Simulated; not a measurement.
**EuGa4: which magnetic order is lowest**

A self-consistent run ends on one state, which hangs on the start. Several orders of EuGa4 are therefore started and their energies compared.

Main program and level: unnamed code; LDA with U = 6 eV on Eu f; plane-wave spin-polarised DFT, collinear, default PAW files, self-consistent single point.

The experiments to compare with:

For EuGa4, BaAl4-type tetragonal (Ga self-flux grown single crystal, 4.5 K), “Magnetic structure of divalent europium compound EuGa4 studied by single crystal time-of-flight neutron diffraction” (2016, arxiv:1607.02239) gives, by single-crystal TOF neutron diffraction refinement: moment (ordered moment per Eu, within the basal plane) 6.4 ± 0.2 μB [measured at 4.5 K, not extrapolated to zero; Eu2+ form factor assumed, two-domain model …].

Most raw output is cut from this account.

The database entry behind the starting cell differs from later determinations by our own check (about 0.5 % long), so it need not match the best structure at ambient conditions.

**1. Starting point**

It takes space group I4/mmm (No. 139, tetragonal). Conventional cell: a = 4.420 Å, b = 4.420 Å, c = 10.720 Å, α = 90.00°, β = 90.00°, γ = 90.00°. Nearest to Eu lie 16 Ga at 3.38 to 3.47 Å. Ga has 8 Ga at 2.61 to 3.13 Å and 4 Eu at 3.47 Å nearest. Nearest to Ga lie 5 Ga at 2.57 to 2.61 Å and 4 Eu at 3.38 Å. Farther neighbours are not listed.

**2. Run 1 (ferro +)**

The first start has every moment pointing the same way.

input.yaml reads:

```yaml
crystal:
  lattice:
    - [-2.21, 2.21, 5.36]
    - [2.21, -2.21, 5.36]
    - [2.21, 2.21, -5.36]
  atoms:
    - { symbol: Eu, position: [0.0, 0.0, 0.0], spin: 7.0 }
    - { symbol: Ga, position: [0.75, 0.25, 0.5] }
    - { symbol: Ga, position: [0.25, 0.75, 0.5] }
    - { symbol: Ga, position: [0.38, 0.38, 0.0] }
    - { symbol: Ga, position: [0.62, 0.62, 0.0] }
magnetization:
  spin_polarized: true
kpoints:
  mp_grid: { grid: [14, 14, 14] }
hamiltonian:
  xc: lda
  hubbard: { sites: [{ species: Eu, l: f, u_eff: 6.0 }] }
scf:
  occupations: { method: fermi_dirac, width: 0.15 }
  lower_state_search: "off"
checkpoint:
  write: ground.run
  compress: false
  write_wavefunctions: false
  write_every: 100000
```

On the command line:

```bash
dft run input.yaml --threads 4 --pin off --max-ram 8192MiB --backend cpu --events-out ev --progress --plain --runs-dir out
```

Elapsed: 69 s, on 4 threads of Arm Neoverse V2, shared host; peak memory 2.1 GiB.

Site moment by atom:

```
atom  site moment (μB)
 Eu1              6.94
 Ga2             -0.01
 Ga3             -0.01
 Ga4             -0.01
 Ga5             -0.01
```

The run ends ferromagnetic, with moments up to 6.94 μB.

**3. Start 2: antiferro q=(0,0,1/2) +−**

Wavevectors q are in fractions of the reciprocal vectors of the first cell as typed.

Opposed moments come next; the k mesh has the same density, so that energies compare.

The cell is doubled to 10 atoms to hold this order.

input.yaml, the sections that differ from step 2:

```yaml
crystal:
  lattice:
    - [-2.21, 2.21, 5.36]
    - [2.21, -2.21, 5.36]
    - [4.42, 4.42, -10.72]
  atoms:
    - { symbol: Eu, position: [0.0, 0.0, 0.0], spin: 7.0 }
    - { symbol: Eu, position: [0.0, 0.0, 0.5], spin: -7.0 }
    - { symbol: Ga, position: [0.75, 0.25, 0.25] }
    - { symbol: Ga, position: [0.75, 0.25, 0.75] }
    - { symbol: Ga, position: [0.25, 0.75, 0.25] }
    - { symbol: Ga, position: [0.25, 0.75, 0.75] }
    - { symbol: Ga, position: [0.38, 0.38, 0.0] }
    - { symbol: Ga, position: [0.38, 0.38, 0.5] }
    - { symbol: Ga, position: [0.62, 0.62, 0.0] }
    - { symbol: Ga, position: [0.62, 0.62, 0.5] }
kpoints:
  mp_grid: { grid: [14, 14, 7] }
# magnetization, hamiltonian, scf, checkpoint: as in step 2
```

It took 2.8 min on 4 threads; peak memory 6 GiB.

Site moment by atom:

| atom | site moment (μB) |
| --- | --- |
| Eu1 | 6.95 |
| Eu2 | -6.95 |
| Ga3 | 0.00 |
| Ga4 | 0.00 |
| Ga5 | 0.00 |
| Ga6 | 0.00 |
| Ga7 | 0.00 |
| Ga8 | 0.00 |
| Ga9 | 0.00 |
| Ga10 | 0.00 |

The run ends antiferromagnetic, with moments up to 6.95 μB.

**4. Start 3: antiferro q=(0,1/2,0) +−**

This order needs a doubled cell of 10 atoms.

This run holds the same structure in another cell (b 6.205 → 12.409 Å, c 12.409 → 6.205 Å).

input.yaml, the sections that differ from step 3:

```yaml
crystal:
  lattice:
    - [-2.21, 2.21, 5.36]
    - [4.42, -4.42, 10.72]
    - [2.21, 2.21, -5.36]
  atoms:
    - { symbol: Eu, position: [0.0, 0.0, 0.0], spin: 7.0 }
    - { symbol: Eu, position: [0.0, 0.5, 0.0], spin: -7.0 }
    - { symbol: Ga, position: [0.75, 0.125, 0.5] }
    - { symbol: Ga, position: [0.75, 0.625, 0.5] }
    - { symbol: Ga, position: [0.25, 0.375, 0.5] }
    - { symbol: Ga, position: [0.25, 0.875, 0.5] }
    - { symbol: Ga, position: [0.38, 0.19, 0.0] }
    - { symbol: Ga, position: [0.38, 0.69, 0.0] }
    - { symbol: Ga, position: [0.62, 0.31, 0.0] }
    - { symbol: Ga, position: [0.62, 0.81, 0.0] }
kpoints:
  mp_grid: { grid: [14, 7, 14] }
# magnetization, hamiltonian, scf, checkpoint: as in step 3
```

Elapsed: 5 min, on 4 threads; peak memory 7.7 GiB.

The run was cut off at the time limit after its SCF loop had closed; no result of it is taken.

**5. Start 4: antiferro q=(1/2,1/2,1/2) +−**

A self-consistent run from these starting moments shows which magnetic state they lead to.

The cell is doubled to 10 atoms to hold this order.

This run holds the same structure in another cell (a 6.205 → 12.409 Å, b 6.205 → 10.720 Å, c 12.409 → 4.420 Å, α 138.3 → 90.0°, β 138.3 → 69.1°, γ 60.5 → 30.2°).

input.yaml, the sections that differ from step 4:

```yaml
crystal:
  lattice:
    - [-4.42, 4.42, 10.72]
    - [0.0, 0.0, 10.72]
    - [0.0, 4.42, 0.0]
  atoms:
    - { symbol: Eu, position: [0.0, 0.0, 0.0], spin: 7.0 }
    - { symbol: Eu, position: [0.5, 0.0, 0.0], spin: -7.0 }
    - { symbol: Ga, position: [0.0, 0.25, 0.5] }
    - { symbol: Ga, position: [0.5, 0.25, 0.5] }
    - { symbol: Ga, position: [0.5, 0.75, 0.5] }
    - { symbol: Ga, position: [0.0, 0.75, 0.5] }
    - { symbol: Ga, position: [0.0, 0.38, 0.0] }
    - { symbol: Ga, position: [0.5, 0.38, 0.0] }
    - { symbol: Ga, position: [0.0, 0.62, 0.0] }
    - { symbol: Ga, position: [0.5, 0.62, 0.0] }
kpoints:
  mp_grid: { grid: [7, 14, 14] }
# magnetization, hamiltonian, scf, checkpoint: as in step 4
```

Elapsed: 2.1 min, on 4 threads; peak memory 4 GiB.

The run ends antiferromagnetic, with moments up to 6.95 μB, 0.575 meV an atom below the first run in free energy.

**6. Ranking**

Lowest of the starts tried; no proof of the ground state. Ranking, by row:

```
                 typed order        final state  order kept  energy over the lowest (meV an atom)  energy (meV a magnetic atom)  largest moment (μB)  net moment (μB a cell)  atoms
antiferro q=(1/2,1/2,1/2) +-  antiferromagnetic         yes                                     0                             0                6.952                       0     10
                     ferro +      ferromagnetic         yes                                 0.576                         2.877                6.942                   7.033      5
    antiferro q=(0,0,1/2) +-  antiferromagnetic         yes                                  0.62                         3.099                6.946                       0     10
```

**7. Summary of results**

- lowest state found: antiferromagnetic (typed antiferro q=(1/2,1/2,1/2) +−)
- largest site moment in that state: 6.95 μB
- net moment a cell in that state: 0 μB
- next state: ferromagnetic, 2.88 meV a magnetic atom higher

**Reading.** Of the runs that finished, the antiferromagnetic state from the start «antiferro q=(1/2,1/2,1/2) +−» lies lowest, with moments up to 6.95 μB, 2.9 meV a magnetic atom below the next, a ferromagnetic state. The moments on Eu change by no more than 1 % between the orders, so they keep their size. Not in the ranking, since the run did not finish: «antiferro q=(0,1/2,0) +−».

What this leaves open: Only free energies at a smearing of 0.15 eV are compared; with states at the Fermi level the differences shift at zero width. Only the starts of this study were tried; further patterns, canted and longer-period orders are not in the ranking. Computed site moments are spin alone, inside a sphere; measured ones hold the orbital part as well. The cell is a database entry; whether it is the phase that this substance takes at low temperature was not checked, so the results belong to this structure alone. The program's own search for lower states was off in the run that this rests on. The 4f shell is half filled, so it carries no orbital moment to first order.

Computed beside measured:

```
        quantity  measured  LDA with U = 6 eV on Eu f
moment (Eu) (μB)       6.4              6.95 (+8.6 %)
```

Measured values from arxiv:1607.02239 (2016).

How well it matches: The moment is off by +8.6 %. No cell relaxation is part of this session.

[Logs and program files are shortened in this print: banners, set-up blocks, solver, clock and traceback lines can be left out without a mark of their own.]

[Logs are printed without paths, hosts, clocks, repeated set-up lines and the standing remarks that a program may print on its own settings, such as how far it seeks lower states.]

[Hosts, paths, dates, database ids (printed as entryN), source tags and the programs' standing remarks are cut or masked in the printed files.]

[Where a cell is said to come from a database of computed structures, the database is the Materials Project.]
